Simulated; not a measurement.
## FeO (Wuestite): which magnetic order is lowest

Does FeO (Wuestite) prefer parallel or opposed moments?

Method: PBE with U = 4.5 eV on Fe d; plane-wave spin-polarised DFT, collinear, PAW, self-consistent single point; PAW set soft_1.

The database entry behind the starting cell differs from later determinations by our own check (inexact against later determinations), so it need not match the best structure at ambient conditions.

**1. The structure**

Symmetry: Fm-3m, No. 225, cubic system. Conventional cell: a = 4.311 Å, b = 4.311 Å, c = 4.311 Å, α = 90.00°, β = 90.00°, γ = 90.00°. Fe has 6 O at 2.16 Å nearest. Nearest to O lie 6 Fe at 2.16 Å. Farther neighbours and most contacts between anions are not listed.

**2. Start 1: ferro +**

The first start has every moment pointing the same way.

Contents of input.yaml:

```yaml
crystal:
  lattice:
    - [0.0, 2.1554, 2.1554]
    - [2.1554, 0.0, 2.1554]
    - [2.1554, 2.1554, 0.0]
  atoms:
    - { symbol: Fe, position: [0.0, 0.0, 0.0], spin: 4.0 }
    - { symbol: O, position: [0.5, 0.5, 0.5] }
magnetization:
  spin_polarized: true
kpoints:
  mp_grid: { grid: [10, 10, 10] }
hamiltonian:
  xc: pbe
  hubbard:
    sites: [{ species: Fe, l: d, u_eff: 4.5 }]
    projectors: ortho-atomic
  pseudopotentials: { kind: paw, paw: { folder: soft_1 } }
scf:
  occupations: { method: fermi_dirac, width: 0.05 }
checkpoint:
  write: ground.run
  compress: false
  write_wavefunctions: false
  write_every: 100000
```

Launch:

```
$ dft run input.yaml --threads 4 --pin off --max-ram 8192MiB --backend cpu --events-out ev --progress --plain --runs-dir out
```

Numbers of over 12 decimals in the logs are rounded to 6 here.

The program printed:

```text
Engine: dft, x86_64-unknown-linux-gnu
Pseudopotentials: kind: paw
Pseudopotential: Fe, paw, valence charge 16, recommended cutoff 420 eV (normal), soft_1/Fe.paw
Pseudopotential: O, paw, valence charge 6, recommended cutoff 420 eV (normal), soft_1/O.paw
Functional definition: PBE
  parameter kappa = 0.804
  parameter beta = 0.066725
  exchange = pbe_x(kappa = kappa, mu = beta*pi^2/3)
  correlation = pbe_c(beta = beta)
Crystal: 2 atoms, lattice volume = 20.027 Å³
Basis set: ecut = 420 eV, 387 PW (Γ)
Bands: 17, of which v1, the nominal top of the filled ones, is band 11 counted from 1 (10 counted from 0)
Symmetry: 48 space group operations
Space group: Fm-3m (ITA 225), of the structure as read, at distance tolerance 2.7e-5 Å
Magnetic group: BNS 225.116 (UNI 1618), of the structure as read, at distance tolerance 2.7e-5 Å
k-points: 47 of 1000
Non-local potential: Fe, projectors of the file, l = 0: 3, l = 1: 2, l = 2: 3, l = 3: 1
Non-local potential: O, projectors of the file, l = 0: 2, l = 1: 2, l = 2: 1
PAW form: soft (Blöchl's): semilocal exchange-correlation on the pseudo side does not see the compensation charge
PAW one-centre angular grid: Fe, 590 points (default); XC on 64 Gauss nodes
PAW one-centre angular grid: O, 110 points (default); XC on 64 Gauss nodes
Initial density: superposition of atomic densities (chi_scale 0.1, normalization cell, long waves kept (reshape's long-wave potential 0.00 eV rms))
Starting moments: Σ|m| = 4 μB on 1 of 2 sites
Initial wavefunctions: pseudopotential atomic-orbital guess
Functional: x = pbe(κ = 0.804, μ = 0.219515), c = pbe(β = 0.066725)
SCF iter   1: F=—  HF=-5045.240329 eV  |F-HF|=—  |Δ(HF+E_count)|=         —  Δρ=1.03e-1 (↑5.86e-2 ↓1.03e-1)  dr2=3.79e0  dr2_m=2.17e-1  M=4.000 μB ∫|m|=4.000 μB  β_m=0.30  ethr=3.10e-3  ⟨swp⟩=4.4  Hψ=6695  notcnv=0
preconditioner: auto → none  [metal: Δε(μ)=0.059 eV  Ē_g=14.477 eV  σ=0.050 eV  W_gap=0.28  n_scr=8 (ndim 8)  ℏωp=31.0 eV  f_vac=0.000  D(μ)=1.87/eV (n_scr^D=14)  sad-step TF]
SCF iter   2: F=—  HF=-5044.725941 eV  |F-HF|=—  |Δ(HF+E_count)|=   5.14e-1  Δρ=3.32e-2 (↑3.32e-2 ↓3.15e-2)  dr2=4.12e-1  dr2_m=6.93e-2  M=4.002 μB ∫|m|=4.002 μB  β_m=1.00  ethr=3.10e-3  ⟨swp⟩=2.9  Hψ=3720  notcnv=0  defer=36
SCF iter   3: F=—  HF=-5044.862211 eV  |F-HF|=—  |Δ(HF+E_count)|=   1.36e-1  Δρ=1.62e-2 (↑1.62e-2 ↓1.01e-2)  dr2=5.64e-2  dr2_m=6.23e-3  M=4.002 μB ∫|m|=4.012 μB  β_m=1.00  ethr=1.87e-3  ⟨swp⟩=2.0  Hψ=2768  notcnv=0  defer=38
SCF iter   4: F=—  HF=-5044.929091 eV  |F-HF|=—  |Δ(HF+E_count)|=   6.69e-2  Δρ=6.03e-3 (↑6.03e-3 ↓5.34e-3)  dr2=5.50e-3  dr2_m=5.79e-4  M=4.003 μB ∫|m|=4.018 μB  β_m=1.00  ethr=2.56e-4  ⟨swp⟩=2.5  Hψ=2722  notcnv=0  defer=36
SCF iter   5: F=—  HF=-5044.975806 eV  |F-HF|=—  |Δ(HF+E_count)|=   4.67e-2  Δρ=1.63e-3 (↑7.01e-4 ↓1.63e-3)  dr2=8.46e-4  dr2_m=6.59e-5  M=4.002 μB ∫|m|=4.020 μB  β_m=0.30  ethr=2.50e-5  ⟨swp⟩=2.2  Hψ=3092  notcnv=0  defer=36
Mixer restart at iter 5: flushing history
spin-set hold released at iteration 5 (site moments contracting): the magnetisation degrees of freedom join the quasi-Newton model from the next iteration; the mixer history was flushed
SCF iter   6: F=—  HF=-5044.994606 eV  |F-HF|=—  |Δ(HF+E_count)|=   1.88e-2  Δρ=1.07e-3 (↑5.95e-4 ↓1.07e-3)  dr2=3.19e-4  dr2_m=2.74e-5  M=4.002 μB ∫|m|=4.019 μB  β_m=0.65  ethr=3.84e-6  ⟨swp⟩=1.8  Hψ=1926  notcnv=0  defer=36
SCF iter   7: F=—  HF=-5045.015093 eV  |F-HF|=—  |Δ(HF+E_count)|=   2.05e-2  Δρ=1.51e-3 (↑1.17e-3 ↓1.51e-3)  dr2=1.15e-3  dr2_m=1.08e-5  M=4.002 μB ∫|m|=4.020 μB  β_m=0.50  ethr=1.45e-6  ⟨swp⟩=2.0  Hψ=2956  notcnv=0  defer=35
SCF iter   8: F=—  HF=-5045.014844 eV  |F-HF|=—  |Δ(HF+E_count)|=   2.50e-4  Δρ=3.21e-4 (↑9.63e-5 ↓3.21e-4)  dr2=1.67e-5  dr2_m=3.50e-6  M=4.002 μB ∫|m|=4.020 μB  β_m=0.59  ethr=1.45e-6  ⟨swp⟩=2.2  Hψ=2656  notcnv=0  defer=35
SCF iter   9: F=—  HF=-5045.014862 eV  |F-HF|=—  |Δ(HF+E_count)|=   1.89e-5  Δρ=1.20e-4 (↑5.51e-5 ↓1.20e-4)  dr2=1.34e-6  dr2_m=6.42e-7  M=4.002 μB ∫|m|=4.020 μB  β_m=0.74  ethr=7.59e-8  ⟨swp⟩=2.5  Hψ=2431  notcnv=0  defer=35
[...]
SCF 1 converged in 11 iterations: F = -5045.014867 eV  dr2 = 3.89e-9
  greatest PAW one-centre occupation: 1.003 electrons in one spin orbital (limit 2), on the Fe atom at site 0 (counted from 0), in its partial waves of l = 1
Symmetry: 12 space group operations
k-points: 116 of 1000
Initial density: read from a saved state, or passed on in memory by an earlier SCF of this step, an earlier step, the calling program or the single point that the run made first
Starting moments: Σ|m| = 4 μB on 1 of 2 sites; this step starts from the density that it was given
[...]
preconditioner: auto → none  [insulator: Δε(μ)=1.252 eV  Ē_g=14.933 eV  σ=0.050 eV  W_gap=1.00  n_scr=8 (ndim 8)  ℏωp=31.0 eV  f_vac=0.000  D(μ)=0.00/eV (n_scr^D=0)  ε∞_Penn≈5.3]
[...]
SCF 2 converged in 6 iterations: F = -5045.850403 eV  dr2 = 1.25e-8
Symmetry: 8 space group operations
k-points: 171 of 1000
[...]
preconditioner: auto → none  [insulator: Δε(μ)=1.057 eV  Ē_g=14.929 eV  σ=0.050 eV  W_gap=1.00  n_scr=8 (ndim 8)  ℏωp=31.0 eV  f_vac=0.000  D(μ)=0.00/eV (n_scr^D=0)  ε∞_Penn≈5.3]
[...]
SCF iter   4: F=—  HF=-5045.843456 eV  |F-HF|=—  |Δ(HF+E_count)|=   1.23e-4  Δρ=8.79e-5 (↑8.79e-5 ↓7.45e-5)  dr2=1.67e-6  dr2_m=5.15e-7  M=4.000 μB ∫|m|=4.000 μB  ethr=8.06e-7  ⟨swp⟩=1.0  Hψ=13572  notcnv=0
SCF iter   5: F=-5045.843456 eV  HF=-5045.843456 eV  |F-HF|=1.37e-8  |Δ(HF+E_count)|=   4.50e-7  Δρ=1.03e-5 (↑1.03e-5 ↓7.63e-6)  dr2=1.45e-8  dr2_m=7.82e-9  M=4.000 μB ∫|m|=4.000 μB  ethr=4.55e-10  ⟨swp⟩=1.8  Hψ=16595  notcnv=0
SCF iter   6: F=-5045.843456 eV  HF=-5045.843456 eV  |F-HF|=1.37e-8  |Δ(HF+E_count)|=  4.27e-11  Δρ=1.03e-5 (↑1.03e-5 ↓7.61e-6)  dr2=1.44e-8  dr2_m=7.83e-9  M=4.000 μB ∫|m|=4.000 μB  ethr=6.59e-11  ⟨swp⟩=1.1  Hψ=19345  notcnv=0
SCF 3 converged in 6 iterations: F = -5045.843456 eV  dr2 = 1.44e-8
iter 1 solved again at ethr=5.31e-9 eV; its pass at ethr=3.10e-3 eV (dr2=1.17e-6 eV) is discarded
SCF iter   1: F=—  HF=-5045.850403 eV  |F-HF|=—  |Δ(HF+E_count)|=         —  Δρ=1.07e-5 (↑1.07e-5 ↓7.07e-6)  dr2=1.25e-8  dr2_m=8.83e-9  M=4.000 μB ∫|m|=4.006 μB  β_m=0.30  ethr=5.31e-9  ⟨swp⟩=3.0  Hψ=28590  notcnv=0
preconditioner: auto → none  [insulator: Δε(μ)=1.005 eV  Ē_g=14.923 eV  σ=0.050 eV  W_gap=1.00  n_scr=8 (ndim 8)  ℏωp=31.0 eV  f_vac=0.000  D(μ)=0.00/eV (n_scr^D=0)  ε∞_Penn≈5.3]
SCF iter   2: F=-5045.850403 eV  HF=-5045.850403 eV  |F-HF|=1.52e-9  |Δ(HF+E_count)|=   2.36e-9  Δρ=6.17e-6 (↑5.73e-6 ↓6.17e-6)  dr2=1.67e-9  dr2_m=5.58e-9  M=4.000 μB ∫|m|=4.006 μB  ethr=5.67e-11  ⟨swp⟩=4.2  Hψ=11338  notcnv=0
SCF 4 converged in 2 iterations: F = -5045.850403 eV  dr2 = 1.67e-9
Symmetry: 4 space group operations
k-points: 282 of 1000
Initial wavefunctions: those read from a saved state, or passed on in memory by an earlier step or the calling program
iter 1 solved again at ethr=7.57e-12 eV; its pass at ethr=4.55e-6 eV (dr2=1.66e-9 eV) is discarded
SCF iter   1: F=—  HF=-5045.850403 eV  |F-HF|=—  |Δ(HF+E_count)|=         —  Δρ=6.17e-6 (↑5.74e-6 ↓6.17e-6)  dr2=1.66e-9  dr2_m=5.58e-9  M=4.000 μB ∫|m|=4.006 μB  ethr=7.57e-12  ⟨swp⟩=1.0  Hψ=55832  notcnv=0
SCF iter   2: F=—  HF=-5045.850403 eV  |F-HF|=—  |Δ(HF+E_count)|=   1.50e-9  Δρ=3.45e-5 (↑3.45e-5 ↓3.27e-5)  dr2=5.22e-7  dr2_m=1.55e-8  M=4.000 μB ∫|m|=4.006 μB  ethr=4.55e-6  ⟨swp⟩=1.0  Hψ=39638  notcnv=0
SCF iter   3: F=-5045.850403 eV  HF=-5045.850403 eV  |F-HF|=3.35e-9  |Δ(HF+E_count)|=   1.92e-9  Δρ=3.03e-6 (↑3.03e-6 ↓1.83e-6)  dr2=3.04e-9  dr2_m=1.11e-10  M=4.000 μB ∫|m|=4.006 μB  ethr=4.55e-10  ⟨swp⟩=1.0  Hψ=21436  notcnv=0
an SCF along what the orbitals of the run's state read of its open shells (or to have them read: on a GPU, or by another smearing), with 44 of the crystal's symmetry operations given up (282 k-points in place of 47), reached no lower state that the run goes on to. This is no proof of a minimum
SCF converged after 2 iterations
Magnetization: 4.0000 μB (13.0000 up, 9.0000 down)
Absolute magnetization: 4.0050 μB (∫|ρ↑−ρ↓|, with the PAW one-centre terms)
Spin contamination: 0.0052 ħ² per cell (⟨S²⟩ above its minimum at these occupations)
Per-site moments (μB) at R_I (Å): [(3.488214, 0.889103), (0.196036, 0.889103)]
Free energy (F): -5045.850403 eV
Harris-Foulkes:  -5045.850403 eV  (|F-HF|=1.52e-9)
Internal energy: -5045.850403 eV  (E = F + TS)
E sigma→0 (E₀):  -5045.850403 eV
Entropy (-TS):   -0.000000 eV (-0.000 meV/atom)
Fermi energy:    14.152728 eV
--- Per-component energies (eV) ---
  E_band       = -279.232702
  E_kinetic    = 490.809701
  E_local      = -2645.887872  (includes V_loc(G=0)·N_el)
  E_nonlocal   = 352.544834
  E_hartree    = 1069.069977
  E_xc         = -179.207455
  E_vxc        = -229.416678  (∫ρ·V_xc dr)
  E_hubbard    = 0.723850  (on-site DFT+U / exact-exchange correction)
  E_vhub       = -12.670913  (the Hubbard potential's part of the band-sum identity)
  E_paw        = -1548.446743  (= ΣΔE_a)
  E_vpaw       = -372.750781  (= ΣTr[D̂ρ^β])
  E_aug_tail   = -0.000082  (compensation charges beyond the density's cutoff)
  E_ewald      = -2585.456612
  E_smearing   = -0.000000  (= −TS)
  E_closure    = -0.000000  (closes the sum)
  Σ components = -5045.850403   (vs F -5045.850403, Δ=0.00e0)
--- Band table (eV; the first three rows and the last of 232) ---
  k-point 0 ↑: bands = [... 7 lower, 8.6306, 8.6306, 9.3973, 11.0550, 11.0764, 11.0764, 14.5941, 29.6081, ... 2 higher]
  k-point 1 ↑: bands = [... 7 lower, 8.3084, 8.3697, 9.3999, 10.5760, 11.4310, 11.4440, 15.3246, 28.1164, ... 2 higher]
  k-point 2 ↑: bands = [... 7 lower, 7.7432, 7.9990, 9.4726, 10.0856, 12.1647, 12.1768, 16.6744, 25.9482, ... 2 higher]
  k-point 115 ↓: bands = [... 7 lower, 9.9335, 13.2538, 17.1376, 17.1376, 18.8284, 18.8284, 19.2789, 24.1886, ... 2 higher]
Occupation matrices written to <dir>
```

Wall time 29 s (4 threads of Intel Xeon Platinum 8488C (Sapphire Rapids), shared host); peak memory 0.84 GiB.

The column dr2 measures how far the density is from self-consistency, as an energy; F and HF (Harris–Foulkes) agree once it is small.

Site moment by atom:

```csv
atom,site moment (μB)
Fe1,3.49
O2,0.20
```

The run ends ferromagnetic, with moments up to 3.49 μB.

**3. Run 2 (antiferro q=(0,1/2,1/2) +−)**

Wavevectors q are in fractions of the reciprocal vectors of the first cell as typed.

Now an order with opposed moments, at the same cutoff and smearing.

The shells start from the occupation matrices of the lowest run so far, in the hope that the orders share one orbital state.

This order needs a doubled cell of 4 atoms.

Contents of input.yaml:

```yaml
crystal:
  lattice:
    - [0.0, 2.1554, 2.1554]
    - [4.3108, 0.0, 4.3108]
    - [4.3108, 2.1554, 2.1554]
  atoms:
    - { symbol: Fe, position: [0.0, 0.0, 0.0], spin: 4.0 }
    - { symbol: Fe, position: [0.0, 0.5, 0.0], spin: -4.0 }
    - { symbol: O, position: [0.5, 0.0, 0.5] }
    - { symbol: O, position: [0.5, 0.5, 0.5] }
magnetization:
  spin_polarized: true
kpoints:
  mp_grid: { grid: [10, 5, 10] }
hamiltonian:
  xc: pbe
  hubbard:
    occupation_matrices:
      a0_more:
        matrix:
          - [0.9962, 0.0, 0.0, 0.0, 0.0001]
          - [0.0, 0.9979, -0.0001, 0.0001, 0.0001]
          - [0.0, -0.0001, 0.9979, -0.0001, 0.0001]
          - [0.0, 0.0001, -0.0001, 0.9962, 0.0]
          - [0.0001, 0.0001, 0.0001, 0.0, 0.9979]
      a0_less:
        matrix:
          - [0.1121, 0.0029, 0.0029, 0.0, 0.0058]
          - [0.0029, 0.354, 0.3094, 0.005, -0.3094]
          - [0.0029, 0.3094, 0.354, -0.005, -0.3094]
          - [0.0, 0.005, -0.005, 0.1121, 0.0]
          - [0.0058, -0.3094, -0.3094, 0.0, 0.354]
    sites:
      - { site: 0, l: d, u_eff: 4.5, starting_ns: [{ spin: up, occupation_matrix: a0_more }, { spin: down, occupation_matrix: a0_less }] }
      - { site: 1, l: d, u_eff: 4.5, starting_ns: [{ spin: up, occupation_matrix: a0_less }, { spin: down, occupation_matrix: a0_more }] }
    projectors: ortho-atomic
  pseudopotentials: { kind: paw, paw: { folder: soft_1 } }
scf:
  occupations: { method: fermi_dirac, width: 0.05 }
  lower_state_search: "off"
checkpoint:
  write: ground.run
  compress: false
  write_wavefunctions: false
  write_every: 100000
```

The program printed:

```text
Warning: crystal.symmetry: narrowed to the stabiliser of the occupation matrices — unitary ops 16 → 2, anti-unitary 16 → 2; lowered by the specified shells (site 0, l: d), (site 1, l: d); largest admitted image defect 4.4e-16, smallest excluded 8.7e-5 — at a rounding scale rather than a splitting's, so precision (not physics) most likely lowered the group: (i) a fixed point transcribed at too few decimals — re-emit the block at full precision (to 7 decimals or more, rounded to nearest) from a symmetrised source (a converged report's `n_mat` / `n_mat_spinor`) (of a frozen-density pass: in the run whose state it reads); [rest of the remark cut]
basis.fft_grid_basis auto: the FFT boxes are laid along the combinations [[1, 0, 0], [0, 1, -1], [-1, 0, 1]] of the cell's own vectors, 3.048, 3.048 and 4.311 Å long. The dense box has 24×24×30 points. Along the cell's own vectors, as sized, it would have 24×45×36, 2.25 times as many. basis.fft_grid_basis: typed keeps the cell's own vectors: state it where this run's energies or levels are differenced outside the engine with another run's, or held beside a run that keeps those vectors.
[...]
Crystal: 4 atoms, lattice volume = 40.054 Å³
Basis set: ecut = 420 eV, 775 PW (Γ), FFT grids on a1, a2−a3, −a1+a3
Bands: 32, of which v1, the nominal top of the filled ones, is band 22 counted from 1 (21 counted from 0)
Symmetry: 2 space group operations
k-points: 252 of 500
[...]
Starting moments: Σ|m| = 8 μB on 2 of 4 sites
[...]
SCF iter   1: F=—  HF=-10092.483770 eV  |F-HF|=—  |Δ(HF+E_count)|=         —  Δρ=9.87e-2 (↑9.87e-2 ↓9.87e-2)  dr2=8.05e0  dr2_m=8.15e-1  M=0.000 μB ∫|m|=7.415 μB  β_m=0.30  ethr=3.10e-3  ⟨swp⟩=5.1  Hψ=28829  notcnv=0  defer=57
[...]
SCF iter  41: F=—  HF=-10091.691176 eV  |F-HF|=—  |Δ(HF+E_count)|=   6.11e-4  Δρ=1.73e-4 (↑1.73e-4 ↓1.73e-4)  dr2=6.00e-6  dr2_m=5.55e-6  M=0.000 μB ∫|m|=7.667 μB  ethr=2.61e-8  ⟨swp⟩=1.4  Hψ=27478  notcnv=0
[...]
iteration 41: the SCF's residuals had fallen too slowly under its mixing. It goes on by minimising its free energy, and can end on another state than longer mixing would; under `scf.algorithm: density_mixing` no SCF does so, but by `scf.convergence.dm_fallback`
SCF iter  42: F=—  HF=-10091.691544 eV  |F-HF|=—  |Δ(HF+E_count)|=   3.68e-4  Δρ=1.29e-4 (↑1.29e-4 ↓1.29e-4)  dr2=7.66e-6  dr2_m=2.10e-6  M=0.000 μB ∫|m|=7.663 μB  ethr=1.36e-8  ⟨swp⟩=5.1  Hψ=49983  notcnv=0
[...]
SCF iter  45: F=-10091.691631 eV  HF=-10091.691631 eV  |F-HF|=7.71e-9  |Δ(HF+E_count)|=  2.73e-11  Δρ=5.06e-6 (↑5.06e-6 ↓5.06e-6)  dr2=6.36e-9  dr2_m=4.86e-9  M=0.000 μB ∫|m|=7.660 μB  ethr=1.45e-11  ⟨swp⟩=1.0  Hψ=26933  notcnv=0
SCF 1 converged in 45 iterations: F = -10091.691631 eV  dr2 = 6.36e-9
[...]
SCF converged after 45 iterations
Stability not told: the lowest value that the SCF's own minimisation read on its close, -6.2e-3 (residual 2.4e-3), is negative, and the SCF did not go on along it: a lower state can lie there
Magnetization: 0.0000 μB (22.0000 up, 22.0000 down)
Absolute magnetization: 7.6597 μB (∫|ρ↑−ρ↓|, with the PAW one-centre terms)
[...]
Per-site moments (μB) at R_I (Å): [(3.465861, 0.889103), (-3.465861, 0.889103), (-0.047729, 0.889103), (0.047729, 0.889103)]
Free energy (F): -10091.691631 eV
[...]
Internal energy: -10091.691631 eV  (E = F + TS)
E sigma→0 (E₀):  -10091.691631 eV
Entropy (-TS):   -0.000000 eV (-0.000 meV/atom)
Fermi energy:    14.395018 eV
[...]
--- Specified on-site occupations, and those of the state reported ---
  electrons in the specified blocks: 12.5446 specified, 12.5460 found
  site 0 (l=d) ↓: largest change of an orbital's occupation 0.3259; electrons 1.2862 specified, 1.2908 found; spectral distance 0.0171
  site 1 (l=d) ↑: largest change of an orbital's occupation 0.3259; electrons 1.2862 specified, 1.2908 found; spectral distance 0.0171
[...]
--- Band table (eV; the first three rows and the last of 504) ---
  k-point 0 ↑: bands = [... 18 lower, 11.1768, 11.2197, 11.2773, 11.2808, 15.0127, 16.2540, 16.5089, 16.8718, ... 6 higher]
  k-point 1 ↑: bands = [... 18 lower, 10.5925, 11.2583, 11.4340, 11.6579, 15.7059, 16.3183, 16.5835, 17.0089, ... 6 higher]
  k-point 2 ↑: bands = [... 18 lower, 10.6806, 11.6979, 11.9318, 12.2315, 16.4712, 16.6041, 17.1482, 17.3819, ... 6 higher]
  k-point 251 ↓: bands = [... 18 lower, 10.1721, 10.7761, 11.5855, 12.6784, 16.3704, 16.7636, 17.6817, 17.8400, ... 6 higher]
Occupation matrices written to <dir>
```

Wall time 32 s (4 threads); peak memory 1.3 GiB.

Site moment by atom:

```csv
atom,site moment (μB)
Fe1,3.47
Fe2,-3.47
O3,-0.05
O4,0.05
```

The run ends antiferromagnetic, with moments up to 3.47 μB, 2.29 meV an atom above the first run in free energy.

**4. Run 3 (antiferro q=(0,0,1/2) +−)**

A self-consistent run from these starting moments shows which magnetic state they lead to.

The shells start from the occupation matrices of the lowest run so far, in the hope that the orders share one orbital state.

The cell is doubled to 4 atoms to hold this order.

This run holds the same structure in another cell (b 6.096 → 3.048 Å, c 5.280 → 6.096 Å, α 30.0 → 60.0°, β 54.7 → 60.0°).

Changes to input.yaml since step 3:

```diff
@@ -3,9 +3,9 @@
     - [0.0, 2.1554, 2.1554]
-    - [4.3108, 0.0, 4.3108]
-    - [4.3108, 2.1554, 2.1554]
+    - [2.1554, 0.0, 2.1554]
+    - [4.3108, 4.3108, 0.0]
   atoms:
     - { symbol: Fe, position: [0.0, 0.0, 0.0], spin: 4.0 }
-    - { symbol: Fe, position: [0.0, 0.5, 0.0], spin: -4.0 }
-    - { symbol: O, position: [0.5, 0.0, 0.5] }
-    - { symbol: O, position: [0.5, 0.5, 0.5] }
+    - { symbol: Fe, position: [0.0, 0.0, 0.5], spin: -4.0 }
+    - { symbol: O, position: [0.5, 0.5, 0.25] }
+    - { symbol: O, position: [0.5, 0.5, 0.75] }
 magnetization:
@@ -13,3 +13,3 @@
 kpoints:
-  mp_grid: { grid: [10, 5, 10] }
+  mp_grid: { grid: [10, 10, 5] }
 hamiltonian:
```

The program printed:

```text
[...]
Crystal: 4 atoms, lattice volume = 40.054 Å³
Basis set: ecut = 420 eV, 779 PW (Γ)
Bands: 32, of which v1, the nominal top of the filled ones, is band 22 counted from 1 (21 counted from 0)
Symmetry: 4 space group operations
k-points: 141 of 500
[...]
Starting moments: Σ|m| = 8 μB on 2 of 4 sites
[...]
k-point 1 ↑: bands = [... 18 lower, 10.8502, 12.1186, 12.1262, 12.6232, 15.7421, 16.5956, 16.6690, 17.4639, ... 6 higher]
  k-point 2 ↑: bands = [... 18 lower, 10.6866, 12.3394, 12.5143, 12.6520, 16.4909, 16.6435, 17.1139, 17.3437, ... 6 higher]
  k-point 140 ↓: bands = [... 18 lower, 11.0902, 11.9346, 12.1572, 13.0316, 15.9655, 17.3384, 17.5805, 18.0443, ... 6 higher]
Occupation matrices written to <dir>
[key lines of the parts left out:]
SCF converged after 75 iterations
Magnetization: 0.0000 μB (22.0000 up, 22.0000 down)
Free energy (F): -10091.816704 eV
Fermi energy:    14.131668 eV
```

Run time: 99 s. Hardware: 4 threads; peak memory 1.3 GiB; 6.1 min of CPU time.

Site moment by atom:

```csv
atom,site moment (μB)
Fe1,3.43
Fe2,-3.43
O3,0.00
O4,0.00
```

The program warns that the typed orbital occupations were not kept in this run.

The run ends antiferromagnetic, with moments up to 3.43 μB, 29.0 meV an atom below the first run in free energy.

(Part 1 of 2 ends here.)

[Logs and program files are shortened in this print: banners, set-up blocks, solver, clock and traceback lines can be left out without a mark of their own.]

[Logs are printed without paths, hosts, clocks, repeated set-up lines and the standing remarks that a program may print on its own settings, such as how far it seeks lower states.]

[Hosts, paths, dates, database ids (printed as entryN), source tags and the programs' standing remarks are cut or masked in the printed files.]

[Where a cell is said to come from a database of computed structures, the database is the Materials Project.]
